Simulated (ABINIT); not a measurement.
An input for ABINIT 10.8.3 (SnS2 (Berndtite-2T)):

```
acell 3*1.0 Angstrom
rprim 
  3.639000000016 -0.000000000004 0.000000000000
  -1.819500000005 3.151466444388 0.000000000000
  0.000000000000 0.000000000000 5.868000000000
ntypat 2
znucl 50 16
natom 3
typat 1 2 2
xred 
  0.000000000000 0.000000000000 0.000000000000
  0.333333333333 0.666666666667 0.250000000000
  0.666666666667 0.333333333333 0.750000000000
pp_dirpath "pseudos"
pseudos "Sn.upf, S.upf"
ecut 38
ngkpt 3 3 2
nshiftk 1
shiftk 0 0 0
kptopt 1
chksymbreak 0
istwfk *1
occopt 1
irdwfk 1
optdriver 4
nband 126
gwcalctyp 28
ecutsigx 38
symsigma 0
nkptgw 6
kptgw 
  0.0000000000 0.0000000000 0.0000000000
  0.3333333333 0.0000000000 0.0000000000
  0.3333333333 0.3333333333 0.0000000000
  0.0000000000 0.0000000000 0.5000000000
  0.3333333333 0.0000000000 0.5000000000
  0.3333333333 0.3333333333 0.5000000000
bdgw 
  12 31
  12 31
  12 31
  12 31
  12 31
  12 31
ecuteps 5
irdscr 1
ppmodel 1
irdqps 1
rhoqpmix 0.3
indata_prefix "in"
outdata_prefix "out"
tmpdata_prefix "tmp"
```

The database entry behind the starting cell differs from later determinations by our own check (c about 0.5 % short), so it need not match the best structure at ambient conditions.

```sh
OMP_NUM_THREADS=1 mpirun -n 4 abinit run.abi > log
```

Question: Estimate wall time and host memory on 4 MPI ranks of Arm Neoverse V1, shared host.

It took 88 s; on shared hardware allow 44 s to 2.9 min. Peak host memory was 1.3 GiB.

[Paths, hosts, dates, memory and timing lines, banners, echoed tables and standing remarks are left out of the program output.]

[Logs are printed without paths, hosts, clocks, repeated set-up lines and the standing remarks that a program may print on its own settings, such as how far it seeks lower states.]

[Runs of the session that timed out or met a known fault of the program may be left out.]

[Hosts, paths, dates, database ids (printed as entryN), source tags and the programs' standing remarks are cut or masked in the printed files.]

[G0W0 gaps are taken among the corrected bands and points alone; a level outside them can change the order at an edge.]

[Where the unnamed code stands beside ABINIT at settings called matched, ABINIT's density can come from a denser mesh and the files from another edition; pairs whose starting gaps differed by over 0.03 eV were left out, so agreement reads better than it is.]
